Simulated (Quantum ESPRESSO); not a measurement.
# VSe: which magnetic order is lowest

A self-consistent run ends on one state, which hangs on the start. Several orders of VSe are started in Quantum ESPRESSO and their energies compared.

Calculated with Quantum ESPRESSO 7.5; LDA with U = 3.2 eV on V d (ortho-atomic projectors); plane waves with GBRV 1.5 LDA potentials, no spin-orbit coupling.

The database entry behind the starting cell is an old determination (1939), so it need not match the best structure at ambient conditions.

### Step 1. Starting point

Symmetry: P6_3/mmc, No. 194, hexagonal system. The conventional cell has a = 3.582 Å, b = 3.582 Å, c = 5.992 Å, α = 90.00°, β = 90.00°, γ = 120.00°. Nearest to V lie 6 Se at 2.55 Å. Nearest to Se lie 6 V at 2.55 Å. Farther neighbours and most contacts between anions are not listed.

As a file:

```cif
data_structure
_symmetry_space_group_name_H-M 'P 1'
_symmetry_Int_Tables_number 1
_cell_length_a 3.5820
_cell_length_b 3.5820
_cell_length_c 5.9920
_cell_angle_alpha 90.000
_cell_angle_beta 90.000
_cell_angle_gamma 120.000
_cell_volume 66.58
loop_
_atom_site_label
_atom_site_type_symbol
_atom_site_fract_x
_atom_site_fract_y
_atom_site_fract_z
_atom_site_occupancy
V1 V 0.00000 0.00000 0.00000 1
V2 V 0.00000 0.00000 0.50000 1
Se3 Se 0.33333 0.66667 0.25000 1
Se4 Se 0.66667 0.33333 0.75000 1
```

The cell comes from the Crystallography Open Database.

The settings of this session are cheaper than careful work needs (see the inputs), so it shows what such settings give, not the properties of the crystal.

### Step 2. Run 1, typed as ferro ++

The signs are those of the starting moments on the seeded atoms, the atoms that are given a moment.

Contents of pw.in:

```
&CONTROL
  calculation = 'scf'
  prefix = 'pwscf'
  outdir = './tmp'
  pseudo_dir = './pseudo'
  disk_io = 'nowf'
/
&SYSTEM
  ibrav = 0
  celldm(1) = 8
  nat = 4
  ntyp = 2
  ecutwfc = 24
  ecutrho = 288
  nbnd = 29
  occupations = 'smearing'
  smearing = 'fd'
  degauss = 0.00073499
  nspin = 2
  starting_magnetization(1) = 0.1538
  starting_magnetization(2) = 0
/
&ELECTRONS
  conv_thr = 8d-09
  electron_maxstep = 150
  mixing_beta = 0.3
/
ATOMIC_SPECIES
V      50.9415 v_lda_v1.4.uspp.F.UPF
Se     78.9710 se_lda_v1.uspp.F.UPF
CELL_PARAMETERS alat
   0.8461248723012    0.0000000000000    0.0000000000000
  -0.4230624361506    0.7327656341971    0.0000000000000
   0.0000000000000    0.0000000000000    1.4154048673447
ATOMIC_POSITIONS crystal
V       0.0000000000    0.0000000000    0.0000000000
V       0.0000000000    0.0000000000    0.5000000000
Se      0.3333333333    0.6666666667    0.2500000000
Se      0.6666666667    0.3333333333    0.7500000000
K_POINTS automatic
8 8 4 0 0 0
HUBBARD {ortho-atomic}
U V-3d 3.2000
```

Run with:

```console
OMP_NUM_THREADS=1 mpirun -n 2 pw.x -nk 2 -in pw.in > pw.out
```

The log of the run:

```text
Program PWSCF v.7.5 starts

     Message from routine setup:
     using ibrav=0 with symmetry is DISCOURAGED, use correct ibrav instead

     K-points division:     npool     =       2
     Subspace diagonalization in iterative solution of the eigenvalue problem:

     G-vector sticks info
     --------------------
     sticks:   dense  smooth     PW     G-vecs:    dense   smooth      PW
     Sum         913     301     91                37081     7163    1285

     Using Slab Decomposition

     bravais-lattice index     =            0
     lattice parameter (alat)  =       8.0000  a.u.
     unit-cell volume          =     449.3143 (a.u.)^3
     number of atoms/cell      =            4
     number of atomic types    =            2
     number of electrons       =        38.00
     number of Kohn-Sham states=           29
     kinetic-energy cutoff     =      24.0000  Ry
     charge density cutoff     =     288.0000  Ry
     scf convergence threshold =      8.0E-09
     mixing beta               =       0.3000
     number of iterations used =            8  plain     mixing
     Exchange-correlation= SLA  PZ   NOGX NOGC
                           (   1   1   0   0   0   0   0)
     Hubbard projectors: ortho-atomic
     Hubbard parameters of DFT+U (Dudarev formulation) in eV:
     U(V-3d) =  3.2000

     Internal variables: lda_plus_u =T, lda_plus_u_kind = 0

     Internal variables: orbital_resolved =F, hub_pot_fix =F, apply_U = F

     celldm(1)=   8.000000  celldm(2)=   0.000000  celldm(3)=   0.000000
     celldm(4)=   0.000000  celldm(5)=   0.000000  celldm(6)=   0.000000

     crystal axes: (cart. coord. in units of alat)
               a(1) = (   0.846125   0.000000   0.000000 )
               a(2) = (  -0.423062   0.732766   0.000000 )
               a(3) = (   0.000000   0.000000   1.415405 )

     reciprocal axes: (cart. coord. in units 2 pi/alat)
               b(1) = (  1.181859  0.682346 -0.000000 )
               b(2) = (  0.000000  1.364693  0.000000 )
               b(3) = (  0.000000 -0.000000  0.706512 )

     PseudoPot. # 1 for V  read from file:
     v_lda_v1.4.uspp.F.UPF
     Pseudo is Ultrasoft + core correction, Zval = 13.0
     Generated by new atomic code, or converted to UPF format
     Using radial grid of  853 points,  6 beta functions with:
                l(1) =   0
                l(2) =   0
                l(3) =   1
                l(4) =   1
                l(5) =   2
                l(6) =   2
     Q(r) pseudized with  8 coefficients,  rinner =    1.100   1.100   1.100
                                                       1.100   1.100

     PseudoPot. # 2 for Se read from file:
     se_lda_v1.uspp.F.UPF
     Pseudo is Ultrasoft + core correction, Zval =  6.0
     Generated by new atomic code, or converted to UPF format
     Using radial grid of  877 points,  6 beta functions with:
                l(1) =   0
                l(2) =   0
                l(3) =   1
                l(4) =   1
                l(5) =   2
                l(6) =   2
     Q(r) pseudized with  8 coefficients,  rinner =    1.300   1.300   1.300
                                                       1.300   1.300

     atomic species   valence    mass     pseudopotential
     V                13.00    50.94150     V ( 1.00)
     Se                6.00    78.97100     Se( 1.00)

     Starting magnetic structure
     atomic species   magnetization
     V               0.154
     Se              0.000

     24 Sym. Ops., with inversion, found (12 have fractional translation)

   Cartesian axes

     site n.     atom                  positions (alat units)
         1        V      tau(   1) = (   0.0000000   0.0000000   0.0000000  )
         2        V      tau(   2) = (   0.0000000   0.0000000   0.7077024  )
         3        Se     tau(   3) = (  -0.0000000   0.4885104   0.3538512  )
         4        Se     tau(   4) = (   0.4230624   0.2442552   1.0615537  )

     number of k points=    30  Fermi-Dirac smearing, width (Ry)=  0.0007
                       cart. coord. in units 2pi/alat
        k(    1) = (   0.0000000   0.0000000   0.0000000), wk =   0.0039062
        k(    2) = (   0.0000000   0.0000000   0.1766279), wk =   0.0078125
        k(    3) = (   0.0000000   0.0000000  -0.3532558), wk =   0.0039062
        k(    4) = (   0.0000000   0.1705866   0.0000000), wk =   0.0234375
        k(    5) = (   0.0000000   0.1705866   0.1766279), wk =   0.0468750
        [... 25 further k-points ...]

     Dense  grid:    37081 G-vectors     FFT dimensions: (  40,  40,  64)

     Smooth grid:     7163 G-vectors     FFT dimensions: (  24,  24,  36)

     Check: negative core charge=   -0.000001
     Generating pointlists ...
     new r_m :   0.2488 (alat units)  1.9906 (a.u.) for type    1
     new r_m :   0.2488 (alat units)  1.9906 (a.u.) for type    2

     Initial potential from superposition of free atoms

     starting charge      37.9978, renormalised to      38.0000

     negative rho (up, down):  7.772E-04 5.673E-04

     STARTING HUBBARD OCCUPATIONS:

     =================== HUBBARD OCCUPATIONS ===================
     ------------------------ ATOM    1 ------------------------
     Tr[ns(  1)] (up, down, total) =   3.00000  0.00000  3.00000
     Atomic magnetic moment for atom   1 =   3.00000
     [... lines left out ...]
     ------------------------ ATOM    2 ------------------------
     Tr[ns(  2)] (up, down, total) =   3.00000  0.00000  3.00000
     Atomic magnetic moment for atom   2 =   3.00000
     [... lines left out ...]
     Number of occupied Hubbard levels =    6.0000

     Atomic wfc used for Hubbard projectors are orthogonalized

     Starting wfcs are   28 randomized atomic wfcs +    1 random wfcs

     Self-consistent Calculation

     iteration #  1     ecut=    24.00 Ry     beta= 0.30
     Davidson diagonalization with overlap
     ethr =  1.00E-02,  avg # of iterations =  4.3

     =================== HUBBARD OCCUPATIONS ===================
     ------------------------ ATOM    1 ------------------------
     Tr[ns(  1)] (up, down, total) =   3.54564  0.50022  4.04586
     Atomic magnetic moment for atom   1 =   3.04542
     [... lines left out ...]
     ------------------------ ATOM    2 ------------------------
     Tr[ns(  2)] (up, down, total) =   3.54564  0.50022  4.04586
     Atomic magnetic moment for atom   2 =   3.04542
     [... lines left out ...]
     Number of occupied Hubbard levels =    8.0917

     Threshold (ethr) on eigenvalues was too large:
     Diagonalizing with lowered threshold

     Davidson diagonalization with overlap
     ethr =  2.03E-04,  avg # of iterations =  3.0

     negative rho (up, down):  4.106E-04 1.014E-03

     total energy              =    -376.07561600 Ry
     estimated scf accuracy    <       0.07596792 Ry

     total magnetization       =     5.80 Bohr mag/cell
     absolute magnetization    =     6.15 Bohr mag/cell

     iteration #  2     ecut=    24.00 Ry     beta= 0.30
     Davidson diagonalization with overlap
     ethr =  2.00E-04,  avg # of iterations =  1.1

     negative rho (up, down):  1.864E-04 1.301E-03

     total energy              =    -376.10842684 Ry
     estimated scf accuracy    <       0.05348737 Ry

     total magnetization       =     5.87 Bohr mag/cell
     absolute magnetization    =     6.13 Bohr mag/cell

     iteration #  3     ecut=    24.00 Ry     beta= 0.30
     Davidson diagonalization with overlap
     ethr =  1.41E-04,  avg # of iterations =  1.1

     negative rho (up, down):  0.000E+00 3.235E-03

     total energy              =    -376.12880351 Ry
     estimated scf accuracy    <       0.03168232 Ry

     total magnetization       =     5.93 Bohr mag/cell
     absolute magnetization    =     6.18 Bohr mag/cell

     [... further iterations left out ...]

     iteration # 11     ecut=    24.00 Ry     beta= 0.30
     Davidson diagonalization with overlap
     ethr =  7.95E-09,  avg # of iterations =  2.4

     negative rho (up, down):  0.000E+00 4.690E-03

     total energy              =    -376.14573319 Ry
     estimated scf accuracy    <       0.00000080 Ry

     total magnetization       =     6.00 Bohr mag/cell
     absolute magnetization    =     6.16 Bohr mag/cell

     iteration # 12     ecut=    24.00 Ry     beta= 0.30
     Davidson diagonalization with overlap
     ethr =  2.10E-09,  avg # of iterations =  1.4

     negative rho (up, down):  0.000E+00 4.688E-03

     total energy              =    -376.14573410 Ry
     estimated scf accuracy    <       0.00000015 Ry

     total magnetization       =     6.00 Bohr mag/cell
     absolute magnetization    =     6.16 Bohr mag/cell

     iteration # 13     ecut=    24.00 Ry     beta= 0.30
     Davidson diagonalization with overlap
     ethr =  4.06E-10,  avg # of iterations =  1.3

     negative rho (up, down):  0.000E+00 4.690E-03

     total energy              =    -376.14573460 Ry
     estimated scf accuracy    <       0.00000006 Ry

     total magnetization       =     6.00 Bohr mag/cell
     absolute magnetization    =     6.16 Bohr mag/cell

     iteration # 14     ecut=    24.00 Ry     beta= 0.30
     Davidson diagonalization with overlap
     ethr =  1.49E-10,  avg # of iterations =  1.5

     negative rho (up, down):  0.000E+00 4.689E-03

     Magnetic moment per site  (integrated on atomic sphere of radius R)
     atom   1 (R=0.249)  charge= 11.1710  magn=  2.5027
     atom   2 (R=0.249)  charge= 11.1710  magn=  2.5027
     atom   3 (R=0.249)  charge=  4.0835  magn= -0.0233
     atom   4 (R=0.249)  charge=  4.0835  magn= -0.0233

     End of self-consistent calculation

     =================== HUBBARD OCCUPATIONS ===================
     ------------------------ ATOM    1 ------------------------
     Tr[ns(  1)] (up, down, total) =   3.44940  0.44488  3.89428
     Atomic magnetic moment for atom   1 =   3.00452
     [... lines left out ...]
     ------------------------ ATOM    2 ------------------------
     Tr[ns(  2)] (up, down, total) =   3.44940  0.44488  3.89428
     Atomic magnetic moment for atom   2 =   3.00452
     [... lines left out ...]
     Number of occupied Hubbard levels =    7.7886

     [... lines left out ...]
     the Fermi energy is    12.6224 ev

!    total energy              =    -376.14573501 Ry
     estimated scf accuracy    <          1.2E-09 Ry
     smearing contrib. (-TS)   =      -0.00000001 Ry
     internal energy E=F+TS    =    -376.14573500 Ry

     The total energy is F=E-TS. E is the sum of the following terms:
     one-electron contribution =    -134.54516174 Ry
     hartree contribution      =      84.37425183 Ry
     xc contribution           =     -98.14374433 Ry
     ewald contribution        =    -228.03800413 Ry
     Hubbard energy            =       0.20692337 Ry

     total magnetization       =     6.00 Bohr mag/cell
     absolute magnetization    =     6.16 Bohr mag/cell

     convergence has been achieved in  14 iterations

=------------------------------------------------------------------------------=
   JOB DONE.
=------------------------------------------------------------------------------=
```

Wall time 20 s (2 MPI ranks of Intel Xeon Platinum 8488C (Sapphire Rapids), shared host); peak memory 0.29 GiB; 40 s of CPU time.

Spin moment in the atom's sphere by atom:

```tsv
atom	spin moment in the atom's sphere (μB)
V1	2.50
V2	2.50
Se3	-0.02
Se4	-0.02
```

Read from the output:

| Quantity | Value |
| --- | --- |
| smearing term TS | 9.60e-8 eV |
| magnetization | 6 μB |
| absolute magnetization | 6.155 μB |
| final state | ferromagnetic |

(Part 1 of 3 ends here.)

[Logs and program files are shortened in this print: banners, set-up blocks, solver, clock and traceback lines can be left out without a mark of their own.]

[Logs are printed without paths, hosts, clocks, repeated set-up lines and the standing remarks that a program may print on its own settings, such as how far it seeks lower states.]

[Hosts, paths, dates, database ids (printed as entryN), source tags and the programs' standing remarks are cut or masked in the printed files.]

[Where a cell is said to come from a database of computed structures, the database is the Materials Project.]
